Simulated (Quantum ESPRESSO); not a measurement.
# NdZn: a ladder in the form of the Hubbard term

Two starts of NdZn are run at each rung of the form of the Hubbard term.

Main program and level: Quantum ESPRESSO 7.5; PBE with U = 4.8 eV on Nd f (atomic projectors); plane waves with SSSP 1.3 efficiency PBE potentials, no spin-orbit coupling (settings of the first rung).

## Step 1: Starting point

The structure is cubic, space group Pm-3m (No. 221). Conventional cell: a = 3.657 Å, b = 3.657 Å, c = 3.657 Å, α = 90.00°, β = 90.00°, γ = 90.00°. Nearest to Nd lie 8 Zn at 3.17 Å. Zn has 8 Nd at 3.17 Å nearest. Farther neighbours are not listed.

Structure file:

```cif
data_structure
_symmetry_space_group_name_H-M 'Pm-3m'
_symmetry_Int_Tables_number 221
_cell_length_a 3.6570
_cell_length_b 3.6570
_cell_length_c 3.6570
_cell_angle_alpha 90.000
_cell_angle_beta 90.000
_cell_angle_gamma 90.000
_cell_volume 48.91
loop_
_atom_site_label
_atom_site_type_symbol
_atom_site_symmetry_multiplicity
_atom_site_Wyckoff_symbol
_atom_site_fract_x
_atom_site_fract_y
_atom_site_fract_z
_atom_site_occupancy
Nd1 Nd 1 a 0.00000 0.00000 0.00000 1
Zn1 Zn 1 b 0.50000 0.50000 0.50000 1
```

The cell comes from the Crystallography Open Database.

## Step 2: Rung 1, start ferro +

Input file pw.in:

```
&CONTROL
  calculation = 'scf'
  prefix = 'pwscf'
  outdir = './tmp'
  pseudo_dir = './pseudo'
  disk_io = 'nowf'
/
&SYSTEM
  ibrav = 0
  nat = 2
  ntyp = 2
  ecutwfc = 50
  ecutrho = 400
  nbnd = 26
  occupations = 'smearing'
  smearing = 'fd'
  degauss = 0.00367493
  nspin = 2
  starting_magnetization(1) = 0.2143
  starting_magnetization(2) = 0
/
&ELECTRONS
  conv_thr = 4d-09
  electron_maxstep = 150
  mixing_beta = 0.3
  startingwfc = 'atomic'
/
ATOMIC_SPECIES
Nd    144.2420 Nd.paw.z_14.atompaw.wentzcovitch.v1.2.upf
Zn     65.3800 Zn_pbe_v1.uspp.F.UPF
CELL_PARAMETERS bohr
   6.9107284378    0.0000000000    0.0000000000
   0.0000000000    6.9107284378    0.0000000000
   0.0000000000    0.0000000000    6.9107284378
ATOMIC_POSITIONS crystal
Nd      0.0000000000    0.0000000000    0.0000000000
Zn      0.5000000000    0.5000000000    0.5000000000
K_POINTS automatic
8 8 8 0 0 0
HUBBARD {atomic}
U Nd-4f 4.8000
```

The run is started by

```sh
> OMP_NUM_THREADS=1 mpirun -n 4 pw.x -nk 4 -in pw.in > pw.out
```

Log:

```text
Program PWSCF v.7.5 starts

     file Nd.paw.z_14.atompaw.wentzcovitch.v1.2.upf: wavefunction(s)  6S 0P 5D 0D 0F renormalized
     Message from routine setup:
     using ibrav=0 with symmetry is DISCOURAGED, use correct ibrav instead

     K-points division:     npool     =       4
     Subspace diagonalization in iterative solution of the eigenvalue problem:

     bravais-lattice index     =            0
     lattice parameter (alat)  =       6.9107  a.u.
     unit-cell volume          =     330.0437 (a.u.)^3
     number of atoms/cell      =            2
     number of atomic types    =            2
     number of electrons       =        34.00
     number of Kohn-Sham states=           26
     kinetic-energy cutoff     =      50.0000  Ry
     charge density cutoff     =     400.0000  Ry
     scf convergence threshold =      4.0E-09
     mixing beta               =       0.3000
     number of iterations used =            8  plain     mixing
     Exchange-correlation= SLA  PW   PBE  PBE
                           (   1   4   3   4   0   0   0)
     Hubbard projectors: atomic
     Hubbard parameters of DFT+U (Dudarev formulation) in eV:
     U(Nd-4f) =  4.8000

     Internal variables: lda_plus_u =T, lda_plus_u_kind = 0

     Internal variables: orbital_resolved =F, hub_pot_fix =F, apply_U = F

     celldm(1)=   6.910728  celldm(2)=   0.000000  celldm(3)=   0.000000
     celldm(4)=   0.000000  celldm(5)=   0.000000  celldm(6)=   0.000000

     crystal axes: (cart. coord. in units of alat)
               a(1) = (   1.000000   0.000000   0.000000 )
               a(2) = (   0.000000   1.000000   0.000000 )
               a(3) = (   0.000000   0.000000   1.000000 )

     reciprocal axes: (cart. coord. in units 2 pi/alat)
               b(1) = (  1.000000  0.000000  0.000000 )
               b(2) = (  0.000000  1.000000  0.000000 )
               b(3) = (  0.000000  0.000000  1.000000 )

     PseudoPot. # 1 for Nd read from file:
     Nd.paw.z_14.atompaw.wentzcovitch.v1.2.upf
     Pseudo is Projector augmented-wave + core cor, Zval = 14.0

     PseudoPot. # 2 for Zn read from file:
     Zn_pbe_v1.uspp.F.UPF
     Pseudo is Ultrasoft, Zval = 20.0

     atomic species   valence    mass     pseudopotential
     Nd               14.00   144.24200     Nd( 1.00)
     Zn               20.00    65.38000     Zn( 1.00)

     Starting magnetic structure
     atomic species   magnetization
     Nd              0.214
     Zn              0.000

     48 Sym. Ops., with inversion, found

   Cartesian axes

     site n.     atom                  positions (alat units)
         1        Nd     tau(   1) = (   0.0000000   0.0000000   0.0000000  )
         2        Zn     tau(   2) = (   0.5000000   0.5000000   0.5000000  )

     number of k points=    35  Fermi-Dirac smearing, width (Ry)=  0.0037
                       cart. coord. in units 2pi/alat
        k(    1) = (   0.0000000   0.0000000   0.0000000), wk =   0.0019531
        k(    2) = (   0.0000000   0.0000000   0.1250000), wk =   0.0117188
        k(    3) = (   0.0000000   0.0000000   0.2500000), wk =   0.0117188
        k(    4) = (   0.0000000   0.0000000   0.3750000), wk =   0.0117188
        k(    5) = (   0.0000000   0.0000000  -0.5000000), wk =   0.0058594
        [... 30 further k-points ...]

     Dense  grid:    44395 G-vectors     FFT dimensions: (  45,  45,  45)

     Smooth grid:    15659 G-vectors     FFT dimensions: (  32,  32,  32)

     Generating pointlists ...
     new r_m :   0.3572 (alat units)  2.4688 (a.u.) for type    1
     new r_m :   0.3572 (alat units)  2.4688 (a.u.) for type    2

     Initial potential from superposition of free atoms

     starting charge      33.9937, renormalised to      34.0000

     STARTING HUBBARD OCCUPATIONS:

     =================== HUBBARD OCCUPATIONS ===================
     ------------------------ ATOM    1 ------------------------
     Tr[ns(  1)] (up, down, total) =   3.00000  0.00000  3.00000
     Atomic magnetic moment for atom   1 =   3.00000
     [... lines left out ...]
     Number of occupied Hubbard levels =    3.0000

     Atomic wfc used for Hubbard projectors are NOT orthogonalized

     Starting wfcs are   45 atomic wfcs
     Checking if some PAW data can be deallocated...

     Self-consistent Calculation

     iteration #  1     ecut=    50.00 Ry     beta= 0.30
     Davidson diagonalization with overlap
     ethr =  1.00E-02,  avg # of iterations =  1.9

     =================== HUBBARD OCCUPATIONS ===================
     ------------------------ ATOM    1 ------------------------
     Tr[ns(  1)] (up, down, total) =   4.88211  0.01377  4.89588
     Atomic magnetic moment for atom   1 =   4.86834
     [... lines left out ...]
     Number of occupied Hubbard levels =    4.8959

     total energy              =    -998.03300253 Ry
     estimated scf accuracy    <       1.63523240 Ry

     total magnetization       =     5.34 Bohr mag/cell
     absolute magnetization    =     5.35 Bohr mag/cell

     iteration #  2     ecut=    50.00 Ry     beta= 0.30
     Davidson diagonalization with overlap
     ethr =  4.81E-03,  avg # of iterations =  4.2

     total energy              =    -998.23452675 Ry
     estimated scf accuracy    <       6.95333182 Ry

     total magnetization       =     1.09 Bohr mag/cell
     absolute magnetization    =     1.09 Bohr mag/cell

     [... further iterations left out ...]

     iteration # 31     ecut=    50.00 Ry     beta= 0.30
     Davidson diagonalization with overlap
     ethr =  1.35E-10,  avg # of iterations =  2.1

     total energy              =    -998.90365668 Ry
     estimated scf accuracy    <       0.00000003 Ry

     total magnetization       =     4.05 Bohr mag/cell
     absolute magnetization    =     4.05 Bohr mag/cell

     iteration # 32     ecut=    50.00 Ry     beta= 0.30
     Davidson diagonalization with overlap
     ethr =  7.59E-11,  avg # of iterations =  1.3

     Magnetic moment per site  (integrated on atomic sphere of radius R)
     atom   1 (R=0.357)  charge= 11.8501  magn=  3.7399
     atom   2 (R=0.357)  charge= 19.5157  magn=  0.0567

     End of self-consistent calculation

     =================== HUBBARD OCCUPATIONS ===================
     ------------------------ ATOM    1 ------------------------
     Tr[ns(  1)] (up, down, total) =   3.75937  0.01622  3.77559
     Atomic magnetic moment for atom   1 =   3.74315
     [... lines left out ...]
     Number of occupied Hubbard levels =    3.7756

     [... lines left out ...]
     the Fermi energy is    12.2113 ev

!    total energy              =    -998.90365668 Ry
     estimated scf accuracy    <          2.3E-09 Ry
     smearing contrib. (-TS)   =      -0.00187850 Ry
     internal energy E=F+TS    =    -998.90177818 Ry

     The total energy is F=E-TS. E is the sum of the following terms:
     one-electron contribution =    -443.84208201 Ry
     hartree contribution      =     240.94477658 Ry
     xc contribution           =     -56.60283108 Ry
     ewald contribution        =    -309.67986374 Ry
     Hubbard energy            =       0.04629029 Ry
     one-center paw contrib.   =    -429.76806823 Ry

     total magnetization       =     4.05 Bohr mag/cell
     absolute magnetization    =     4.05 Bohr mag/cell

     convergence has been achieved in  32 iterations

=------------------------------------------------------------------------------=
   JOB DONE.
=------------------------------------------------------------------------------=
```

Elapsed: 67 s, on 4 MPI ranks of Intel Xeon Platinum 8375C at 2.90GHz (Ice Lake), shared host; peak memory 0.93 GiB; 4.4 min of CPU time.

Spin moment in the atom's sphere by atom:

| atom | spin moment in the atom's sphere (μB) |
| --- | --- |
| Nd1 | 3.74 |
| Zn2 | 0.06 |

Read from the output:

```yaml
magnetization: 4.053 μB
final_state: ferromagnetic
```

## Step 3: Rung 1, start antiferro q=(0,1/2,1/2) +-

The wavevector q is in fractions of the reciprocal vectors of the crystal's primitive cell, as the cells of these inputs are built from it; moments change sign between cells as cos(2π q·R).

Input file pw.in:

```
&CONTROL
  calculation = 'scf'
  prefix = 'pwscf'
  outdir = './tmp'
  pseudo_dir = './pseudo'
  disk_io = 'nowf'
/
&SYSTEM
  ibrav = 0
  nat = 4
  ntyp = 3
  ecutwfc = 50
  ecutrho = 400
  nbnd = 44
  occupations = 'smearing'
  smearing = 'fd'
  degauss = 0.00367493
  nspin = 2
  starting_magnetization(1) = 0.2143
  starting_magnetization(2) = -0.2143
  starting_magnetization(3) = 0
/
&ELECTRONS
  conv_thr = 8d-09
  electron_maxstep = 150
  mixing_beta = 0.3
  startingwfc = 'atomic'
/
ATOMIC_SPECIES
Nd1   144.2420 Nd.paw.z_14.atompaw.wentzcovitch.v1.2.upf
Nd2   144.2420 Nd.paw.z_14.atompaw.wentzcovitch.v1.2.upf
Zn     65.3800 Zn_pbe_v1.uspp.F.UPF
CELL_PARAMETERS bohr
   6.9107284378    0.0000000000    0.0000000000
   0.0000000000   13.8214568755    0.0000000000
   0.0000000000    6.9107284378    6.9107284378
ATOMIC_POSITIONS crystal
Nd1     0.0000000000    0.0000000000    0.0000000000
Nd2     0.0000000000    0.5000000000    0.0000000000
Zn      0.5000000000    0.0000000000    0.5000000000
Zn      0.5000000000    0.5000000000    0.5000000000
K_POINTS automatic
8 4 8 0 0 0
HUBBARD {atomic}
U Nd1-4f 4.8000
U Nd2-4f 4.8000
```

Log:

```text
     [... lines left out ...]
Program PWSCF v.7.5 starts
     [... lines left out ...]
     number of atoms/cell      =            4
     [... lines left out ...]
     number of electrons       =        68.00
     number of Kohn-Sham states=           44
     kinetic-energy cutoff     =      50.0000  Ry
     charge density cutoff     =     400.0000  Ry
     scf convergence threshold =      8.0E-09
     [... lines left out ...]
     16 Sym. Ops., with inversion, found
     [... lines left out ...]
     number of k points=    45  Fermi-Dirac smearing, width (Ry)=  0.0037
     [... lines left out ...]
     iteration # 48     ecut=    50.00 Ry     beta= 0.30
     [... lines left out ...]
     Magnetic moment per site  (integrated on atomic sphere of radius R)
     atom   1 (R=0.357)  charge= 11.7687  magn=  3.5558
     atom   2 (R=0.357)  charge= 11.7687  magn= -3.5558
     atom   3 (R=0.357)  charge= 19.5233  magn=  0.0000
     atom   4 (R=0.357)  charge= 19.5233  magn= -0.0000
     [... lines left out ...]
     Tr[ns(  1)] (up, down, total) =   3.54128  0.02112  3.56241
     [... lines left out ...]
     Tr[ns(  2)] (up, down, total) =   0.02112  3.54127  3.56239
     [... lines left out ...]
     the Fermi energy is    12.3388 ev
!    total energy              =   -1997.73767094 Ry
     estimated scf accuracy    <          2.1E-09 Ry
     smearing contrib. (-TS)   =      -0.00486502 Ry
     [... lines left out ...]
     total magnetization       =     0.00 Bohr mag/cell
     absolute magnetization    =     7.70 Bohr mag/cell
     convergence has been achieved in  48 iterations
```

Run time: 6.9 min. Hardware: 4 MPI ranks; peak memory 1.6 GiB; 27 min of CPU time.

Spin moment in the atom's sphere by atom:

| atom | spin moment in the atom's sphere (μB) |
| --- | --- |
| Nd1 | 3.56 |
| Nd2 | -3.56 |
| Zn3 | 0.00 |
| Zn4 | 0.00 |

Numbers from this step:

```yaml
magnetization: 0 μB
final_state: antiferromagnetic
```

## Step 4: Rung 2, start ferro +

Input file pw.in:

```
&CONTROL
  calculation = 'scf'
  prefix = 'pwscf'
  outdir = './tmp'
  pseudo_dir = './pseudo'
  disk_io = 'nowf'
/
&SYSTEM
  ibrav = 0
  nat = 2
  ntyp = 2
  ecutwfc = 50
  ecutrho = 400
  nbnd = 26
  occupations = 'smearing'
  smearing = 'fd'
  degauss = 0.00367493
  nspin = 2
  starting_magnetization(1) = 0.2143
  starting_magnetization(2) = 0
/
&ELECTRONS
  conv_thr = 4d-09
  electron_maxstep = 150
  mixing_beta = 0.3
  startingwfc = 'atomic'
/
ATOMIC_SPECIES
Nd    144.2420 Nd.paw.z_14.atompaw.wentzcovitch.v1.2.upf
Zn     65.3800 Zn_pbe_v1.uspp.F.UPF
CELL_PARAMETERS bohr
   6.9107284378    0.0000000000    0.0000000000
   0.0000000000    6.9107284378    0.0000000000
   0.0000000000    0.0000000000    6.9107284378
ATOMIC_POSITIONS crystal
Nd      0.0000000000    0.0000000000    0.0000000000
Zn      0.5000000000    0.5000000000    0.5000000000
K_POINTS automatic
8 8 8 0 0 0
HUBBARD {norm-atomic}
U Nd-4f 4.8000
```

Log:

```text
     [... lines left out ...]
Program PWSCF v.7.5 starts
     [... lines left out ...]
     number of atoms/cell      =            2
     [... lines left out ...]
     number of electrons       =        34.00
     number of Kohn-Sham states=           26
     kinetic-energy cutoff     =      50.0000  Ry
     charge density cutoff     =     400.0000  Ry
     scf convergence threshold =      4.0E-09
     [... lines left out ...]
     48 Sym. Ops., with inversion, found
     [... lines left out ...]
     number of k points=    35  Fermi-Dirac smearing, width (Ry)=  0.0037
     [... lines left out ...]
     iteration # 28     ecut=    50.00 Ry     beta= 0.30
     [... lines left out ...]
     Magnetic moment per site  (integrated on atomic sphere of radius R)
     atom   1 (R=0.357)  charge= 11.8496  magn=  3.7387
     atom   2 (R=0.357)  charge= 19.5157  magn=  0.0566
     [... lines left out ...]
     Tr[ns(  1)] (up, down, total) =   3.75446  0.01622  3.77069
     [... lines left out ...]
     the Fermi energy is    12.2121 ev
!    total energy              =    -998.90313748 Ry
     estimated scf accuracy    <          2.7E-09 Ry
     smearing contrib. (-TS)   =      -0.00188986 Ry
     [... lines left out ...]
     total magnetization       =     4.05 Bohr mag/cell
     absolute magnetization    =     4.05 Bohr mag/cell
     convergence has been achieved in  28 iterations
```

The job ended after 55 s (4 MPI ranks; peak memory 0.93 GiB; 3.7 min of CPU time).

This step gave:

```yaml
magnetization: 4.052 μB
final_state: ferromagnetic
largest_moment: 3.739 μB
```

## Step 5: Rung 2, start antiferro q=(0,1/2,1/2) +-

Input file pw.in:

```
&CONTROL
  calculation = 'scf'
  prefix = 'pwscf'
  outdir = './tmp'
  pseudo_dir = './pseudo'
  disk_io = 'nowf'
/
&SYSTEM
  ibrav = 0
  nat = 4
  ntyp = 3
  ecutwfc = 50
  ecutrho = 400
  nbnd = 44
  occupations = 'smearing'
  smearing = 'fd'
  degauss = 0.00367493
  nspin = 2
  starting_magnetization(1) = 0.2143
  starting_magnetization(2) = -0.2143
  starting_magnetization(3) = 0
/
&ELECTRONS
  conv_thr = 8d-09
  electron_maxstep = 150
  mixing_beta = 0.3
  startingwfc = 'atomic'
/
ATOMIC_SPECIES
Nd1   144.2420 Nd.paw.z_14.atompaw.wentzcovitch.v1.2.upf
Nd2   144.2420 Nd.paw.z_14.atompaw.wentzcovitch.v1.2.upf
Zn     65.3800 Zn_pbe_v1.uspp.F.UPF
CELL_PARAMETERS bohr
   6.9107284378    0.0000000000    0.0000000000
   0.0000000000   13.8214568755    0.0000000000
   0.0000000000    6.9107284378    6.9107284378
ATOMIC_POSITIONS crystal
Nd1     0.0000000000    0.0000000000    0.0000000000
Nd2     0.0000000000    0.5000000000    0.0000000000
Zn      0.5000000000    0.0000000000    0.5000000000
Zn      0.5000000000    0.5000000000    0.5000000000
K_POINTS automatic
8 4 8 0 0 0
HUBBARD {norm-atomic}
U Nd1-4f 4.8000
U Nd2-4f 4.8000
```

Log:

```text
     [... lines left out ...]
Program PWSCF v.7.5 starts
     [... lines left out ...]
     number of atoms/cell      =            4
     [... lines left out ...]
     number of electrons       =        68.00
     number of Kohn-Sham states=           44
     kinetic-energy cutoff     =      50.0000  Ry
     charge density cutoff     =     400.0000  Ry
     scf convergence threshold =      8.0E-09
     [... lines left out ...]
     16 Sym. Ops., with inversion, found
     [... lines left out ...]
     number of k points=    45  Fermi-Dirac smearing, width (Ry)=  0.0037
     [... lines left out ...]
     iteration # 46     ecut=    50.00 Ry     beta= 0.30
     [... lines left out ...]
     Magnetic moment per site  (integrated on atomic sphere of radius R)
     atom   1 (R=0.357)  charge= 11.7683  magn=  3.5546
     atom   2 (R=0.357)  charge= 11.7683  magn= -3.5546
     atom   3 (R=0.357)  charge= 19.5234  magn=  0.0000
     atom   4 (R=0.357)  charge= 19.5234  magn= -0.0000
     [... lines left out ...]
     Tr[ns(  1)] (up, down, total) =   3.53576  0.02113  3.55689
     [... lines left out ...]
     Tr[ns(  2)] (up, down, total) =   0.02113  3.53575  3.55689
     [... lines left out ...]
     the Fermi energy is    12.3394 ev
!    total energy              =   -1997.73649143 Ry
     estimated scf accuracy    <          4.8E-09 Ry
     smearing contrib. (-TS)   =      -0.00488312 Ry
     [... lines left out ...]
     total magnetization       =    -0.00 Bohr mag/cell
     absolute magnetization    =     7.70 Bohr mag/cell
     convergence has been achieved in  46 iterations
```

Wall time 6.5 min (4 MPI ranks); peak memory 1.6 GiB; 26 min of CPU time.

This step gave:

```yaml
magnetization: 0 μB
final_state: antiferromagnetic
largest_moment: 3.555 μB
```

## Step 6: Rung 3, start ferro +

Input file pw.in:

```
&CONTROL
  calculation = 'scf'
  prefix = 'pwscf'
  outdir = './tmp'
  pseudo_dir = './pseudo'
  disk_io = 'nowf'
/
&SYSTEM
  ibrav = 0
  nat = 2
  ntyp = 2
  ecutwfc = 50
  ecutrho = 400
  nbnd = 26
  occupations = 'smearing'
  smearing = 'fd'
  degauss = 0.00367493
  nspin = 2
  starting_magnetization(1) = 0.2143
  starting_magnetization(2) = 0
/
&ELECTRONS
  conv_thr = 4d-09
  electron_maxstep = 150
  mixing_beta = 0.3
  startingwfc = 'atomic'
/
ATOMIC_SPECIES
Nd    144.2420 Nd.paw.z_14.atompaw.wentzcovitch.v1.2.upf
Zn     65.3800 Zn_pbe_v1.uspp.F.UPF
CELL_PARAMETERS bohr
   6.9107284378    0.0000000000    0.0000000000
   0.0000000000    6.9107284378    0.0000000000
   0.0000000000    0.0000000000    6.9107284378
ATOMIC_POSITIONS crystal
Nd      0.0000000000    0.0000000000    0.0000000000
Zn      0.5000000000    0.5000000000    0.5000000000
K_POINTS automatic
8 8 8 0 0 0
HUBBARD {ortho-atomic}
U Nd-4f 4.8000
```

Log:

```text
     [... lines left out ...]
Program PWSCF v.7.5 starts
     [... lines left out ...]
     number of atoms/cell      =            2
     [... lines left out ...]
     number of electrons       =        34.00
     number of Kohn-Sham states=           26
     kinetic-energy cutoff     =      50.0000  Ry
     charge density cutoff     =     400.0000  Ry
     scf convergence threshold =      4.0E-09
     [... lines left out ...]
     48 Sym. Ops., with inversion, found
     [... lines left out ...]
     number of k points=    35  Fermi-Dirac smearing, width (Ry)=  0.0037
     [... lines left out ...]
     iteration # 35     ecut=    50.00 Ry     beta= 0.30
     [... lines left out ...]
     Magnetic moment per site  (integrated on atomic sphere of radius R)
     atom   1 (R=0.357)  charge= 11.8487  magn=  3.7357
     atom   2 (R=0.357)  charge= 19.5153  magn=  0.0553
     [... lines left out ...]
     Tr[ns(  1)] (up, down, total) =   3.74167  0.01370  3.75536
     [... lines left out ...]
     the Fermi energy is    12.2101 ev
!    total energy              =    -998.90246593 Ry
     estimated scf accuracy    <          2.8E-10 Ry
     smearing contrib. (-TS)   =      -0.00193821 Ry
     [... lines left out ...]
     total magnetization       =     4.05 Bohr mag/cell
     absolute magnetization    =     4.05 Bohr mag/cell
     convergence has been achieved in  35 iterations
```

Elapsed: 66 s, on 4 MPI ranks; peak memory 0.94 GiB.

Read from the output:

```
magnetization  : 4.047 μB
final state    : ferromagnetic
largest moment : 3.736 μB
```

(Continued in part 2 of 2.)

[Logs and program files are shortened in this print: banners, set-up blocks, solver, clock and traceback lines can be left out without a mark of their own.]

[Logs are printed without paths, hosts, clocks, repeated set-up lines and the standing remarks that a program may print on its own settings, such as how far it seeks lower states.]

[Hosts, paths, dates, database ids (printed as entryN), source tags and the programs' standing remarks are cut or masked in the printed files.]

[Where a cell is said to come from a database of computed structures, the database is the Materials Project.]
